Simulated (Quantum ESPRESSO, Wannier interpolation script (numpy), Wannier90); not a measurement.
# GaFe3: cost and accuracy of the Hall conductivities, part 3 of 3

Cheaper and tighter settings are run for GaFe3. Which results move, and what do they cost?

Quantum ESPRESSO and Wannier90; PBE, plane waves, spinors with spin–orbit coupling; Wannier interpolation.

So far. Step 10 (Self-consistent run, Quantum ESPRESSO): The run ends ferromagnetic, in the typed pattern. Step 10 (Self-consistent run, Quantum ESPRESSO): Against the run before, the free energy moves by -32 meV an atom.

### Step 12. Berry-phase sums

Level of this step: Wannier interpolation of PBE plane-wave DFT on spinors with spin-orbit coupling, PseudoDojo norm-conserving fully relativistic potentials; rigid bands, intrinsic parts; majority spin along the axis (Wannier interpolation script (numpy)).

The same sums are made on Wannier90's model.

berry.in reads:

```
seed = w
model = wannier90
reduce_mesh = true
fermi_energy = 17.67062
temperature = 300
threads = 8
electrons = 27
moments = -0.000 -0.000 -0.077  -0.000 -0.000 2.477  -0.000 0.000 2.206  -0.000 0.000 2.206
meshes = 25 25 25  50 50 50  75 75 75
outer_window = 7.12 61.45
frozen_window = 7.12 21.67
l_leaves_out = 4 7 10  # p shells of the metals
broadening = 0.05
plane = -0.0 -0.5 -0.5  0 1 0  0 0 1
plane_points = 61
node_window = 0.2
node_mesh = 10
```

The run is started by

```sh
$ python berry.py berry.in
```

Output:

```text
Wannier interpolation of Berry-phase quantities

 bands 126, functions 62, k-points 125 (5 5 5), neighbours 8
 states in the outer window: 112 to 125; frozen: 32 to 39
 subspace: Omega_I = 39.7618 A^2 [...]; least singular value of the projections 2.71e-01; [...]; share on the trial orbitals 0.9786
 total spread 71.6106 A^2
   n      centre (A)                     spread (A^2)
   1    0.0000    0.0000    0.0000     1.4232
   2    0.0000    0.0000    0.0000     1.3626
   3    0.0000    0.0000    0.0000     1.4093
   4    0.0000    0.0000    0.0000     1.3866
   5    0.0000    0.0000    0.0000     1.4093
   6    0.0000    0.0000    0.0000     1.3866
[...]
sums are averaged over 16 operations of the point group (8 with time reversal)
 Fermi level of the model for 27 electrons at 300 K: 17.6480 eV (-23 meV from the typed one)
 model ready after 19 s

 anomalous Hall conductivity at the Fermi level (S/cm)
   mesh            T = 0: yz          zx          xy    |  T: yz          zx          xy       seconds   points summed
   25   25   25          0.0         0.0     -1528.4  |         0.0         0.0     -1174.8      21.5     15625
   50   50   50          0.0         0.0     -1402.8  |         0.0         0.0     -1085.5      18.1     12750
   75   75   75          0.0         0.0     -1390.2  |         0.0         0.0     -1148.9      48.7     36000
 mesh 25 25 25: spin Hall z:xy x:yz y:zx    -414.4       4.6      65.7; orbital    1720.5    1698.4    1664.4; Nernst   0.000   0.000   0.911
 mesh 50 50 50: spin Hall z:xy x:yz y:zx    -416.3      21.1      56.4; orbital    1722.8    1699.9    1664.9; Nernst   0.000   0.000   0.871
 mesh 75 75 75: spin Hall z:xy x:yz y:zx    -415.8      20.0      59.5; orbital    1722.5    1698.7    1662.8; Nernst   0.000   0.000   1.158
 largest part removed by the averaging on the shifted mesh 25 25 25 (noise of model and mesh): ahc 41, shc 25, ohc 22

 at the Fermi level, T = 300 K: states below 27.000, density of states 4.540 /eV a cell
 anomalous Nernst conductivity yz zx xy (A/(m K)):     0.000     0.000     1.158
 plasma energies xx yy zz (eV):    4.887    4.887    4.868
 spin moment of the model (muB):    0.000    0.000    6.639
 orbital moment about the atoms (muB):   0.0000   0.0000   0.2558
 spin Hall conductivity ((hbar/e) S/cm); rows current, columns field
   x         0.0        0.0        0.0
             0.0        0.0       20.0
             0.0      -59.5        0.0
   y         0.0        0.0      -20.0
             0.0        0.0        0.0
            59.5        0.0        0.0
   z         0.0     -415.8        0.0
           415.8        0.0        0.0
             0.0        0.0        0.0
 orbital (atom-centred) Hall conductivity ((hbar/e) S/cm); rows current, columns field
   x         0.0        0.0        0.0
             0.0        0.0     1698.7
             0.0    -1662.8        0.0
   y         0.0        0.0    -1698.7
             0.0        0.0        0.0
          1662.8        0.0        0.0
   z         0.0     1722.5        0.0
         -1722.5        0.0        0.0
             0.0        0.0        0.0
[...]
curvature map on 61 x 61 points: largest |Omega| x y z (A^2)      985.8      537.2      560.8

 touching points of neighbouring bands within 0.2 eV: 40 found (32 s; the search isn't exhaustive)
    k (fractional)              lower band  E-EF (eV)  Chern number
   0.3026   0.3118  -0.3856       27      -0.122 line or unresolved
   0.0120   0.3193   0.3313       26       0.091 line or unresolved
   0.3193   0.0120   0.3313       26       0.091 line or unresolved
  -0.3030   0.4136  -0.2834       26      -0.149 line or unresolved
   0.4136  -0.3030  -0.2834       26      -0.149 line or unresolved
   0.4075   0.1066  -0.4858       26      -0.140 line or unresolved
   0.1066   0.4075  -0.4858       26      -0.140 line or unresolved
   0.4011  -0.0878   0.3132       29       0.102 line or unresolved
  -0.0878   0.4011   0.3132       29       0.102 line or unresolved
   0.0087   0.4067   0.4154       29       0.052 line or unresolved
   0.4067   0.0087   0.4154       29       0.052 line or unresolved
   0.0391   0.4866  -0.4743       29      -0.043 line or unresolved
   0.4866   0.0391  -0.4743       29      -0.043 line or unresolved
   0.4157   0.4156   0.0000       29      -0.006 line or unresolved
   0.4396  -0.1518   0.0000       27      -0.032 line or unresolved
  -0.1518   0.4396   0.0000       27      -0.032 line or unresolved
  -0.3695   0.1315  -0.4052       28      -0.146 line or unresolved
   0.1315  -0.3695  -0.4052       28      -0.146 line or unresolved
  -0.0707   0.4050   0.3343       26      -0.088 line or unresolved
   0.4050  -0.0707   0.3343       26      -0.088 line or unresolved
  -0.0106  -0.0106   0.3587       26       0.099 line or unresolved
  -0.3052  -0.2803   0.4145       26      -0.145 line or unresolved
   0.3506  -0.0528   0.4446       29      -0.046 line or unresolved
  -0.0528   0.3506   0.4446       29      -0.046 line or unresolved
   0.0106   0.3693   0.0000       26       0.099 line or unresolved
   0.3693   0.0106   0.0000       26       0.099 line or unresolved
  -0.4482  -0.3790   0.1729       28      -0.191 line or unresolved
   0.4321   0.1739   0.0000       26      -0.036 line or unresolved
   0.1739   0.4321   0.0000       26      -0.036 line or unresolved
  -0.2977  -0.2877   0.4146       26      -0.143 line or unresolved
  -0.2877  -0.2977   0.4146       26      -0.143 line or unresolved
   0.3247   0.2908  -0.3845       27      -0.128 line or unresolved
   0.3560   0.4357  -0.0797       29      -0.070 line or unresolved
   0.4357   0.3560  -0.0797       29      -0.070 line or unresolved
   0.2389   0.2389  -0.2033       27      -0.019 line or unresolved
  -0.4974  -0.0528  -0.4034       29      -0.046 line or unresolved
  -0.0528  -0.4974  -0.4034       29      -0.046 line or unresolved
  -0.3359  -0.0145  -0.3504       26       0.051 line or unresolved
  -0.0145  -0.3359  -0.3504       26       0.051 line or unresolved
  -0.4422  -0.2389   0.0000       27      -0.019 line or unresolved

 done after 165 s
```

Run time: 2.7 min. Hardware: 8 threads of Arm Neoverse V2, shared host; peak memory 1.5 GiB.

Counting electrons on the dense mesh moves the Fermi energy by -23 meV from the typed one; the mesh and smearing of the self-consistent run and the miss of the model all enter. All sums of the script use the moved value.

The model follows the run's bands within 1.5 eV of the Fermi energy to 3.5 meV r.m.s. and 40 meV at worst, inside the 50 and 400 meV that were set as limits.

On the meshes from coarse to fine the Hall conductivity along the spin axis at 300 K reads -1175, -1085 and -1149 S/cm. The last step changes it by about 6 %.

On the meshes from coarse to fine the spin Hall component z:xy at 300 K reads -414, -416 and -416 (hbar/e) S/cm. The last step changes it by under 1 %, so at the Fermi energy the sum has settled for this model.

### Step 13. The runs together

```
                                run  Hall conductivity along the spin axis (S/cm)  spin Hall conductivity ((hbar/e) S/cm)  miss along the path near the Fermi energy, r.m.s. (eV)
 925.2 eV, SCF 5×5×5, Wannier 4×4×4                                         -1150                                    -422                                                  0.0097
1047.6 eV, SCF 6×6×6, Wannier 4×4×4                                          -446                                    -423                                                  0.0114
1224.5 eV, SCF 8×8×8, Wannier 5×5×5                                         -1149                                    -416                                                  0.0035
```

The runs together. Anomalous Hall conductivity against shift of the Fermi energy, zero at the neutral filling:

```csv
shift of the Fermi energy (eV),"925.2 eV, SCF 5×5×5, Wannier 4×4×4 (S/cm)","1047.6 eV, SCF 6×6×6, Wannier 4×4×4 (S/cm)","1224.5 eV, SCF 8×8×8, Wannier 5×5×5 (S/cm)"
-1.50,-406,-573,-590
-1.40,-15.7,-149,-162
-1.30,-164,-265,-248
-1.20,-272,-296,-272
-1.10,-213,-203,1474
-1.00,-62.3,-98.5,316
-0.90,-255,-384,-392
-0.80,-779,-769,-807
-0.65,-1522,-1621,-1494
-0.55,-871,-683,-653
-0.45,-668,-606,-610
-0.35,-819,-816,-851
-0.25,-577,-523,-477
-0.15,-254,-191,-213
-0.05,-946,-113,-922
0.00,-1150,-446,-1149
0.05,-1030,-904,-1080
0.15,-516,-561,-562
0.25,-371,-387,-400
0.35,-382,-360,-405
0.45,-119,-111,-152
0.55,-99.1,-68,-75.5
0.65,-33.8,-34.9,-56.2
0.80,-30.1,-42.7,-27.8
0.90,-29.4,-32.3,-38.9
1.00,-52.5,-60,-51
1.10,-58.7,-73.1,-83.8
1.20,9.3,0.4,-19.2
1.30,526,304,312
1.40,669,736,668
1.50,993,918,991
```

### Step 14. Summary of results

```
Hall conductivity along the spin axis, 925.2 eV, SCF 5×5×5, Wannier 4×4×4  : -1150 S/cm
Hall conductivity along the spin axis, 1047.6 eV, SCF 6×6×6, Wannier 4×4×4 : -446 S/cm, in doubt
Hall conductivity along the spin axis, 1224.5 eV, SCF 8×8×8, Wannier 5×5×5 : -1149 S/cm
```

From the first to the last of the runs compared the Hall conductivity along the spin axis goes from -1150 to -1149 S/cm; the last two runs differ by about 703, less than the last mesh step of their own sums (711), so at the Fermi energy no effect of these settings is shown. In doubt for 1047.6 eV, SCF 6×6×6, Wannier 4×4×4: the Hall value (not converged in the mesh). The spin Hall value goes -422 → -423 → -416. The net moment goes 6.47 → 6.60 → 6.62 μB, and the miss along the path 9.7 → 11 → 3.5 meV. Only the intrinsic part is computed; wherever there are carriers, scattering adds side-jump and skew parts of either sign. The typed magnetic state was kept.

Computed beside measured (sizes) at 200 K:

| run | computed (A/(m K)) | measured | ratio |
| --- | --- | --- | --- |
| 925.2 eV, SCF 5×5×5, Wannier 4×4×4 | 0.296 | 5.2 | 0.06 |
| 1047.6 eV, SCF 6×6×6, Wannier 4×4×4 | 11.1 | 5.2 | 2.14 |
| 1224.5 eV, SCF 8×8×8, Wannier 5×5×5 | 0.831 | 5.2 | 0.16 |

**Verdict.** The last run gives 0.16 of the measured value, a clear miss. The computed Nernst values are in doubt, as told above, and sizes hide their signs. Measured values hold side-jump and skew-scattering parts, disorder and temperature, and differ between samples; the intrinsic part is sensitive to where the functional puts states near the Fermi energy.

[Logs and program files are shortened in this print: banners, set-up blocks, solver, clock and traceback lines can be left out without a mark of their own.]

[Logs are printed without paths, hosts, clocks, repeated set-up lines and the standing remarks that a program may print on its own settings, such as how far it seeks lower states.]

[Hosts, paths, dates, database ids (printed as entryN), source tags and the programs' standing remarks are cut or masked in the printed files.]

[Where a cell is said to come from a database of computed structures, the database is the Materials Project.]

[Lattice constants of own cells that a recipe calls measured were typed without a cited source.]

[This study's Quantum ESPRESSO runs used version 7.5.]
